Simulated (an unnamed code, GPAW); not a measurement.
# Polarisability and absorbance of two-dimensional BiAs (model structure)

Aim: how much light one layer of BiAs (model structure) absorbs, and at which energies. The structure is a model built here, which may or may not match a known phase. The cell is first relaxed with the unnamed code.

Program: GPAW 26.7.0. Level of theory: DFT, PBE, plane-wave PAW (GPAW data sets), scalar-relativistic, RPA, optical limit. Results are calculated unless marked as measured.

### Step 1. The structure

The cell holds 2 atoms: 1 Bi and 1 As. Cell: a = 4.193 Å, b = 4.193 Å, c = 26.672 Å, α = 90.0°, β = 90.0°, γ = 60.0°. All Sb replaced by Bi in a single layer of SbAs. Vacuum lies along c. The height across the vacuum is the one that the program set for its solve, not the one typed.

### Step 2. Relaxation

The structure was built or cut out here, so it is relaxed before any spectrum is computed.

This step: DFT, PBE, plane-wave PAW, default files, scalar-relativistic, relaxation (unnamed code).

The input, input.yaml:

```yaml
crystal:
  lattice:
    - [4.1930637839, 0.0, 0.0]
    - [2.096531892, 3.6312997566, 0.0]
    - [0.0, 0.0, 17.39222307]
  atoms:
    - { symbol: Bi, position: [0.6666666667, 0.6666666667, 0.54128088] }
    - { symbol: As, position: [0.0, 0.0, 0.45871912] }
  periodic: [true, true, false]
kpoints:
  mp_grid: { grid: [6, 6, 1] }
scf:
  occupations: { method: fermi_dirac, width: 0.05 }
hamiltonian:
  xc: pbe
output:
  forces: true
  stress: true
relax:
  f_tol: 0.02
  max_steps: 50
  cell: {}
```

Started as:

```sh
> dft run input.yaml --threads 1 --pin off --max-ram 4096MiB --backend cpu --events-out ev --progress --plain --runs-dir out
```

Numbers of over 12 decimals in the logs are rounded to 6 here.

The program printed:

```text
Warning: crystal.periodic: the lattice vector that does not repeat stood 0.000° off the slab's normal, 17.392 Å along it as the deck builds it. The run solves the slab on a vector along the normal, 26.672 Å long, with every atom where it was (on the deck's vector they left 15.96 Å outside them, and the widest stretch free of ions among them is 1.44 Å). A fractional position that the run reports is one of the run's ce [...]
crystal.periodic: the lattice vector that does not repeat stood 0.000° off the slab's normal, 17.392 Å along it as the deck builds it. The run solves the slab on a vector along the normal, 26.672 Å long, with every atom where it was (on the deck's vector they left 15.96 Å outside them, and the widest stretch free of ions among them is 1.44 Å). A fractional position that the run reports is one of the run's cell, which [...]
Engine: dft, aarch64-unknown-linux-gnu
Pseudopotentials: kind: paw
Pseudopotential: Bi, paw, valence charge 15, recommended cutoff 420 eV (normal), Bi.paw
Pseudopotential: As, paw, valence charge 15, recommended cutoff 420 eV (normal), As.paw
Functional definition: PBE
  parameter kappa = 0.804
  parameter beta = 0.066725
  exchange = pbe_x(kappa = kappa, mu = beta*pi^2/3)
  correlation = pbe_c(beta = beta)
Crystal: 2 atoms, lattice volume = 406.113 Å³
Basis set: ecut = 420 eV, 7823 PW (Γ), exchange–correlation on 60×60×360 points (8 copies of the dense FFT grid, shifted against one another)
Bands: 19, of which v1, the nominal top of the filled ones, is band 15 counted from 1 (14 counted from 0)
Symmetry: 6 space group operations
Space group: P3m1 (ITA 156), of the structure as read, at distance tolerance 7.4e-5 Å
k-points: 7 of 36 (time reversal used)
Non-local potential: Bi, projectors of the file, l = 0: 2, l = 1: 2, l = 2: 2, l = 3: 2
Non-local potential: As, projectors of the file, l = 0: 2, l = 1: 2, l = 2: 3, l = 3: 1
PAW form: soft (Blöchl's): semilocal exchange-correlation on the pseudo side does not see the compensation charge
PAW one-centre angular grid: Bi, 590 points (default); XC on 64 Gauss nodes
PAW one-centre angular grid: As, 590 points (default); XC on 64 Gauss nodes
Initial density: superposition of atomic densities (neutral atoms: chi_scale 0, normalization atom), corrected by the library's trained network
Initial wavefunctions: pseudopotential atomic-orbital guess
Functional: x = pbe(κ = 0.804, μ = 0.219515), c = pbe(β = 0.066725)
SCF iter   1: F=—  HF=-17252.392707 eV  |F-HF|=—  |Δ(HF+E_count)|=         —  Δρ=9.60e-4  dr2=1.10e-2  ethr=1.77e-3  ⟨swp⟩=10.9  Hψ=962  notcnv=0
preconditioner: auto → Resta (q_TF=auto, 1.767 Å⁻¹)  ε∞=1.5  [insulator: Δε(μ)=0.521 eV  Ē_g=8.349 eV  σ=0.050 eV  W_gap=0.99  n_scr=32 (ndim 8)  ℏωp=5.8 eV  f_vac=0.789  D(μ)=0.02/eV (n_scr^D=0)  ε∞_Penn≈1.5  vacuum switching on, ρ_ref=5.1e-3 e/Å³]
SCF iter   2: F=—  HF=-17252.395247 eV  |F-HF|=—  |Δ(HF+E_count)|=   2.54e-3  Δρ=8.47e-4  dr2=3.01e-2  ethr=3.67e-5  ⟨swp⟩=4.1  Hψ=347  notcnv=0
SCF iter   3: F=—  HF=-17252.392595 eV  |F-HF|=—  |Δ(HF+E_count)|=   2.65e-3  Δρ=4.04e-4  dr2=4.14e-3  ethr=3.67e-5  ⟨swp⟩=2.9  Hψ=190  notcnv=0
SCF iter   4: F=—  HF=-17252.392558 eV  |F-HF|=—  |Δ(HF+E_count)|=   3.73e-5  Δρ=1.49e-4  dr2=3.34e-4  ethr=1.38e-5  ⟨swp⟩=2.0  Hψ=165  notcnv=0
SCF iter   5: F=—  HF=-17252.392667 eV  |F-HF|=—  |Δ(HF+E_count)|=   1.09e-4  Δρ=3.27e-5  dr2=6.47e-6  ethr=1.11e-6  ⟨swp⟩=2.7  Hψ=206  notcnv=0
SCF iter   6: F=—  HF=-17252.392569 eV  |F-HF|=—  |Δ(HF+E_count)|=   9.77e-5  Δρ=1.16e-5  dr2=8.28e-7  ethr=2.16e-8  ⟨swp⟩=3.6  Hψ=231  notcnv=0
SCF iter   7: F=-17252.392570 eV  HF=-17252.392570 eV  |F-HF|=7.20e-10  |Δ(HF+E_count)|=   5.34e-7  Δρ=2.73e-6  dr2=3.02e-8  ethr=3.33e-10  ⟨swp⟩=5.4  Hψ=732  notcnv=0
SCF 1 converged in 7 iterations: F = -17252.392570 eV  dr2 = 3.02e-8
  greatest PAW one-centre occupation: 0.999 electrons in one spin orbital (limit 2), on the As atom at site 1 (counted from 0), in its partial waves of l = 2
relax step   1: F+E_penalty+E_count = -17252.39256956 eV  Δ(F+E_penalty+E_count) = +0.000e0 eV  max|allowed force component| = 3.712e-1 eV/Å  Δτ_max = 0.0000 Å  P = -1.361 N/m  Ω = 406.113 Å³  fix = [c, alpha, beta]  reactions: c -0.000 N/m  (7 SCF iters, dr2 threshold 1.00e-7 eV, accepted)
Crystal: 2 atoms, lattice volume = 382.398 Å³
Basis set: ecut = 420 eV, 7421 PW (Γ), exchange–correlation on 60×60×360 points (8 copies of the dense FFT grid, shifted against one another)
Initial density: handed on by an earlier stage of this run
Initial wavefunctions: those handed on with the density
iter 1 solved again at ethr=1.55e-4 eV; its pass at ethr=3.10e-3 eV (dr2=4.65e-2 eV) is discarded
SCF iter   1: F=—  HF=-17252.391092 eV  |F-HF|=—  |Δ(HF+E_count)|=         —  Δρ=2.87e-3  dr2=4.77e-2  ethr=1.55e-4  ⟨swp⟩=2.3  Hψ=1108  notcnv=0
preconditioner: auto → Resta (q_TF=auto, 1.785 Å⁻¹)  ε∞=1.5  [insulator: Δε(μ)=0.957 eV  Ē_g=8.217 eV  σ=0.050 eV  W_gap=1.00  n_scr=20 (ndim 8)  ℏωp=6.0 eV  f_vac=0.776  D(μ)=0.00/eV (n_scr^D=0)  ε∞_Penn≈1.5  vacuum switching on, ρ_ref=4.9e-3 e/Å³]
SCF iter   2: F=—  HF=-17252.376477 eV  |F-HF|=—  |Δ(HF+E_count)|=   1.46e-2  Δρ=1.34e-3  dr2=4.51e-3  ethr=1.55e-4  ⟨swp⟩=3.3  Hψ=254  notcnv=0
SCF iter   3: F=—  HF=-17252.376080 eV  |F-HF|=—  |Δ(HF+E_count)|=   3.97e-4  Δρ=5.04e-4  dr2=2.12e-3  ethr=1.50e-5  ⟨swp⟩=2.6  Hψ=226  notcnv=0
SCF iter   4: F=—  HF=-17252.377305 eV  |F-HF|=—  |Δ(HF+E_count)|=   1.23e-3  Δρ=5.80e-4  dr2=1.48e-2  ethr=7.07e-6  ⟨swp⟩=3.4  Hψ=248  notcnv=0  recentre
SCF iter   5: F=—  HF=-17252.375944 eV  |F-HF|=—  |Δ(HF+E_count)|=   1.36e-3  Δρ=8.43e-5  dr2=2.64e-5  ethr=7.07e-6  ⟨swp⟩=2.1  Hψ=174  notcnv=0
SCF iter   6: F=—  HF=-17252.375856 eV  |F-HF|=—  |Δ(HF+E_count)|=   8.75e-5  Δρ=1.85e-5  dr2=1.32e-6  ethr=8.78e-8  ⟨swp⟩=3.4  Hψ=253  notcnv=0
SCF iter   7: F=-17252.375857 eV  HF=-17252.375857 eV  |F-HF|=4.91e-8  |Δ(HF+E_count)|=   3.89e-7  Δρ=5.51e-6  dr2=9.08e-8  ethr=6.67e-10  ⟨swp⟩=7.4  Hψ=652  notcnv=0
SCF 2 converged in 7 iterations: F = -17252.375857 eV  dr2 = 9.08e-8
relax step   2: F+E_penalty+E_count = -17252.37585661 eV  Δ(F+E_penalty+E_count) = +1.671e-2 eV  max|allowed force component| = 1.207e0 eV/Å  Δτ_max = 0.1170 Å  P = -1.459 N/m  Ω = 382.398 Å³  energy of the carried Pulay correction = +5.972e-4 eV  fix = [c, alpha, beta]  (7 SCF iters, dr2 threshold 2.00e-7 eV, rejected (line search))
Crystal: 2 atoms, lattice volume = 394.492 Å³
Basis set: ecut = 420 eV, 7601 PW (Γ), exchange–correlation on 60×60×360 points (8 copies of the dense FFT grid, shifted against one another)
iter 1 solved again at ethr=7.39e-5 eV; its pass at ethr=3.10e-3 eV (dr2=2.22e-2 eV) is discarded
SCF iter   1: F=—  HF=-17252.447637 eV  |F-HF|=—  |Δ(HF+E_count)|=         —  Δρ=1.96e-3  dr2=2.24e-2  ethr=7.39e-5  ⟨swp⟩=2.4  Hψ=1044  notcnv=0
preconditioner: auto → Resta (q_TF=auto, 1.776 Å⁻¹)  ε∞=1.5  [insulator: Δε(μ)=0.935 eV  Ē_g=8.332 eV  σ=0.050 eV  W_gap=1.00  n_scr=32 (ndim 8)  ℏωp=5.9 eV  f_vac=0.786  D(μ)=0.00/eV (n_scr^D=0)  ε∞_Penn≈1.5  vacuum switching on, ρ_ref=5.0e-3 e/Å³]
SCF iter   2: F=—  HF=-17252.440485 eV  |F-HF|=—  |Δ(HF+E_count)|=   7.15e-3  Δρ=9.22e-4  dr2=2.15e-3  ethr=7.39e-5  ⟨swp⟩=3.3  Hψ=253  notcnv=0
SCF iter   3: F=—  HF=-17252.440020 eV  |F-HF|=—  |Δ(HF+E_count)|=   4.65e-4  Δρ=2.97e-4  dr2=4.05e-4  ethr=7.18e-6  ⟨swp⟩=3.0  Hψ=233  notcnv=0
SCF iter   4: F=—  HF=-17252.440252 eV  |F-HF|=—  |Δ(HF+E_count)|=   2.32e-4  Δρ=2.51e-4  dr2=2.55e-3  ethr=1.35e-6  ⟨swp⟩=3.4  Hψ=213  notcnv=0  recentre
SCF iter   5: F=—  HF=-17252.439984 eV  |F-HF|=—  |Δ(HF+E_count)|=   2.69e-4  Δρ=5.33e-5  dr2=1.12e-5  ethr=1.35e-6  ⟨swp⟩=2.1  Hψ=166  notcnv=0
SCF iter   6: F=—  HF=-17252.439984 eV  |F-HF|=—  |Δ(HF+E_count)|=   7.26e-7  Δρ=1.26e-5  dr2=9.29e-7  ethr=3.75e-8  ⟨swp⟩=3.4  Hψ=245  notcnv=0
SCF iter   7: F=—  HF=-17252.439888 eV  |F-HF|=—  |Δ(HF+E_count)|=   9.62e-5  Δρ=4.17e-6  dr2=5.31e-8  ethr=3.10e-9  ⟨swp⟩=2.4  Hψ=238  notcnv=0
SCF iter   8: F=—  HF=-17252.439888 eV  |F-HF|=—  |Δ(HF+E_count)|=   3.50e-8  Δρ=7.86e-7  dr2=2.06e-9  ethr=1.77e-10  ⟨swp⟩=3.9  Hψ=272  notcnv=0
SCF iter   9: F=—  HF=-17252.439888 eV  |F-HF|=—  |Δ(HF+E_count)|=   2.46e-9  Δρ=2.04e-7  dr2=1.79e-10  ethr=6.87e-12  ⟨swp⟩=3.0  Hψ=269  notcnv=0
SCF iter  10: F=—  HF=-17252.439888 eV  |F-HF|=—  |Δ(HF+E_count)|=  1.06e-10  Δρ=7.90e-8  dr2=2.15e-11  ethr=1.00e-12  ⟨swp⟩=3.0  Hψ=266  notcnv=0
SCF iter  11: F=-17252.439888 eV  HF=-17252.439888 eV  |F-HF|=3.64e-12  |Δ(HF+E_count)|=  1.46e-11  Δρ=1.18e-8  dr2=9.03e-13  ethr=1.00e-12  ⟨swp⟩=8.9  Hψ=725  notcnv=0
SCF 3 converged in 11 iterations: F = -17252.439888 eV  dr2 = 9.03e-13
relax step   3: F+E_penalty+E_count = -17252.43988821 eV  Δ(F+E_penalty+E_count) = -4.732e-2 eV  max|allowed force component| = 7.779e-2 eV/Å  Δτ_max = 0.0375 Å  P = -1.255 N/m  Ω = 394.492 Å³  energy of the carried Pulay correction = +2.882e-4 eV  fix = [c, alpha, beta]  reactions: c -0.000 N/m  (11 SCF iters, accepted)
[...]
relax step   4: F+E_penalty+E_count = -17252.46289767 eV  Δ(F+E_penalty+E_count) = -2.301e-2 eV  max|allowed force component| = 1.296e-1 eV/Å  Δτ_max = 0.0121 Å  P = -0.826 N/m  Ω = 384.173 Å³  energy of the carried Pulay correction = +5.513e-4 eV  fix = [c, alpha, beta]  reactions: c -0.000 N/m  (6 SCF iters, dr2 threshold 2.00e-7 eV, accepted)
[...]
relax step   5: F+E_penalty+E_count = -17252.47597542 eV  Δ(F+E_penalty+E_count) = -1.308e-2 eV  max|allowed force component| = 4.517e-2 eV/Å  Δτ_max = 0.0090 Å  P = +0.040 N/m  Ω = 369.212 Å³  energy of the carried Pulay correction = +9.451e-4 eV  fix = [c, alpha, beta]  reactions: c +0.000 N/m  (6 SCF iters, dr2 threshold 2.00e-7 eV, accepted)
[...]
relax step   6: F+E_penalty+E_count = -17252.47616756 eV  Δ(F+E_penalty+E_count) = -1.921e-4 eV  max|allowed force component| = 1.738e-3 eV/Å  Δτ_max = 0.0037 Å  P = +0.006 N/m  Ω = 370.435 Å³  energy of the carried Pulay correction = +9.124e-4 eV  fix = [c, alpha, beta]  reactions: c +0.000 N/m  (6 SCF iters, dr2 threshold 1.28e-7 eV, accepted)
Basis set: ecut = 420 eV, 7289 PW (Γ), exchange–correlation on 54×54×360 points (8 copies of the dense FFT grid, shifted against one another)
Initial wavefunctions: pseudopotential atomic-orbital guess (no wavefunctions were taken with the density)
iter 1 solved again at ethr=7.81e-7 eV; its pass at ethr=3.10e-3 eV (dr2=2.34e-4 eV) is discarded
SCF iter   1: F=—  HF=-17252.475260 eV  |F-HF|=—  |Δ(HF+E_count)|=         —  Δρ=4.05e-5  dr2=1.19e-6  ethr=7.81e-7  ⟨swp⟩=5.9  Hψ=1495  notcnv=0
preconditioner: auto → none  [insulator: Δε(μ)=1.069 eV  Ē_g=8.543 eV  σ=0.050 eV  W_gap=1.00  n_scr=14 (ndim 8)  ℏωp=6.1 eV  f_vac=0.782  D(μ)=0.00/eV (n_scr^D=0)  ε∞_Penn≈1.5]
SCF iter   2: F=—  HF=-17252.475271 eV  |F-HF|=—  |Δ(HF+E_count)|=   1.05e-5  Δρ=1.96e-5  dr2=2.70e-7  ethr=3.97e-9  ⟨swp⟩=3.3  Hψ=315  notcnv=0
SCF iter   3: F=—  HF=-17252.475271 eV  |F-HF|=—  |Δ(HF+E_count)|=   3.27e-7  Δρ=5.09e-6  dr2=1.66e-7  ethr=9.02e-10  ⟨swp⟩=2.4  Hψ=192  notcnv=0
SCF iter   4: F=—  HF=-17252.475271 eV  |F-HF|=—  |Δ(HF+E_count)|=   1.18e-7  Δρ=5.36e-6  dr2=1.10e-6  ethr=5.53e-10  ⟨swp⟩=3.7  Hψ=229  notcnv=0  recentre
SCF iter   5: F=—  HF=-17252.475271 eV  |F-HF|=—  |Δ(HF+E_count)|=   1.08e-7  Δρ=8.91e-7  dr2=1.27e-9  ethr=5.53e-10  ⟨swp⟩=2.4  Hψ=187  notcnv=0
SCF iter   6: F=—  HF=-17252.475271 eV  |F-HF|=—  |Δ(HF+E_count)|=  4.04e-10  Δρ=1.46e-7  dr2=4.85e-11  ethr=4.23e-12  ⟨swp⟩=3.3  Hψ=269  notcnv=0
SCF iter   7: F=-17252.475271 eV  HF=-17252.475271 eV  |F-HF|=3.64e-12  |Δ(HF+E_count)|=  4.00e-11  Δρ=4.61e-8  dr2=5.24e-12  ethr=1.00e-12  ⟨swp⟩=9.9  Hψ=825  notcnv=0
SCF 7 converged in 7 iterations: F = -17252.475271 eV  dr2 = 5.24e-12
relax step   7: F+E_penalty+E_count = -17252.47527113 eV  Δ(F+E_penalty+E_count) = +8.964e-4 eV  max|allowed force component| = 1.932e-3 eV/Å  Δτ_max = 0.0000 Å  P = +0.005 N/m  Ω = 370.435 Å³  fix = [c, alpha, beta]  reactions: c +0.000 N/m  stress off target by 5.00e-3 N/m on what of the cell is left free  SCF on the basis re-selected at this cell (its energy is not comparable with the rows above)  (7 SCF iters)
basis re-selected at this cell: Δ(F+E_penalty+E_count) = +8.964e-4 eV, ΔP = -0.001 N/m vs the last step (what re-selecting the basis moved, of the pressure what is left beyond the Pulay correction that the steps carried, after the strain that the cell walked since its last selection, with what the two solves' SCF thresholds leave and, on support functions, any second-order correction that the steps lacked; it is no measure of the basis error at this ecutwfc). The dense FFT grid was sized anew with the basis: this SCF ran on 27×27×180 points, the steps before it on 30×30×180, so part of this shift can come from that change (see relax.cell in the input reference). [rest of the remark cut]
SCF converged after 7 iterations
Free energy (F): -17252.475271 eV
Harris-Foulkes:  -17252.475271 eV  (|F-HF|=3.64e-12)
Internal energy: -17252.475269 eV  (E = F + TS)
E sigma→0 (E₀):  -17252.475270 eV
Entropy (-TS):   -0.000002 eV (-0.001 meV/atom)
Fermi energy:    -4.267992 eV
--- Per-component energies (eV) ---
  E_band       = -766.400365
  E_kinetic    = 403.854808
  E_local      = -36334.937147  (includes V_loc(G=0)·N_el)
  E_nonlocal   = -111.298582
  E_hartree    = 17775.370450
  E_xc         = -229.192832
  E_vxc        = -221.610640  (∫ρ·V_xc dr)
  E_paw        = -12497.901738  (= ΣΔE_a)
  E_vpaw       = -53.149350  (= ΣTr[D̂ρ^β])
  E_aug_tail   = -0.000439  (compensation charges beyond the density's cutoff)
  E_ewald      = 13741.630211
  E_smearing   = -0.000002  (= −TS)
  E_closure    = -0.000000  (closes the sum)
  Σ components = -17252.475271   (vs F -17252.475271, Δ=0.00e0)
--- Forces (eV/Å), atoms counted from 1 ---
  atom   1  Bi     0.00000000     0.00000000     0.00193228
  atom   2  As    -0.00000000     0.00000000    -0.00193260
  max |Σ_I F_I| component: 3.17e-7 eV/Å
--- 2D stress c σ (N/m, compression-positive) ---
        0.005003      -0.000000       0.000000
       -0.000000       0.005003       0.000000
        0.000000       0.000000       0.000000
  P = ½ c Tr σ = 0.0050 N/m
--- Relaxed structure (6 steps of the walk, 5 accepted, 1 SCFs on fresh bases) ---
  F+E_penalty+E_count = -17252.47527113 eV   max|allowed force component| = 1.932e-3 eV/Å   (the final SCF, on the basis selected at the relaxed cell)
  cell:  # Å, volume = 370.4345 Å³
    - [4.004642, -2.7570256272632003e-11, 0]
    - [2.002321, 3.468122, 0]
    - [0, 0, 26.671865]
  atoms:
    - { symbol: Bi, position: [0.666667, 0.666667, 0.355018] }
    - { symbol: As, position: [1.599224587641545e-17, 0, 0.297063] }
```

The job ended after 33 s (1 thread of Arm Neoverse V1, shared host; peak memory 0.48 GiB).

With the open boundary the program solves in a cell lengthened to 26.7 Å along the normal; volumes below are of that cell.

Step by step:

```
step  energy less that of the first step (eV)  largest force component (eV/Å)  volume (Å³)
   1                                   0.0000                          0.3712       406.11
   2                                   0.0167                          1.2068       382.40
   3                                  -0.0473                          0.0778       394.49
   4                                  -0.0703                          0.1296       384.17
   5                                  -0.0834                          0.0452       369.21
   6                                  -0.0836                          0.0017       370.43
  7*                                  -0.0827                          0.0019       370.43
```

Relaxation steps marked * repeat the geometry before them on a plane-wave basis chosen anew for their cell, so energy and pressure can jump there. Relaxation step 2 was tried and not accepted.

Forces are held to the 6 operations that the run works with; a distortion that breaks them can't arise in this run.

```
cell as run  before  after  change
      a (Å)   4.193  4.005  -4.5 %
      b (Å)   4.193  4.005  -4.5 %
```

The atoms that moved most (Å, along periodic axes as changes of fractional coordinates times the final cell, across vacuum about the mean position):

```
atom     dx     dy      dz  length
 Bi1  0.000  0.000   0.055   0.055
 As2  0.000  0.000  -0.055   0.055
```

Final coordinates:

```cif
data_structure
_symmetry_space_group_name_H-M 'P 1'
_symmetry_Int_Tables_number 1
_cell_length_a 4.0046
_cell_length_b 4.0046
_cell_length_c 26.6719
_cell_angle_alpha 90.000
_cell_angle_beta 90.000
_cell_angle_gamma 60.000
_cell_volume 370.43
loop_
_atom_site_label
_atom_site_type_symbol
_atom_site_fract_x
_atom_site_fract_y
_atom_site_fract_z
_atom_site_occupancy
Bi1 Bi 0.66667 0.66667 0.35502 1
As2 As 0.00000 0.00000 0.29706 1
```

The relaxation ends with a largest force component of 0.0019 eV/Å.

(Part 1 of 2 ends here.)

[Machine, clock and banner lines and Python warnings are left out of the logs.]

[Logs are printed without paths, hosts, clocks, repeated set-up lines and the standing remarks that a program may print on its own settings, such as how far it seeks lower states.]

[Hosts, paths, dates, database ids (printed as entryN), source tags and the programs' standing remarks are cut or masked in the printed files.]
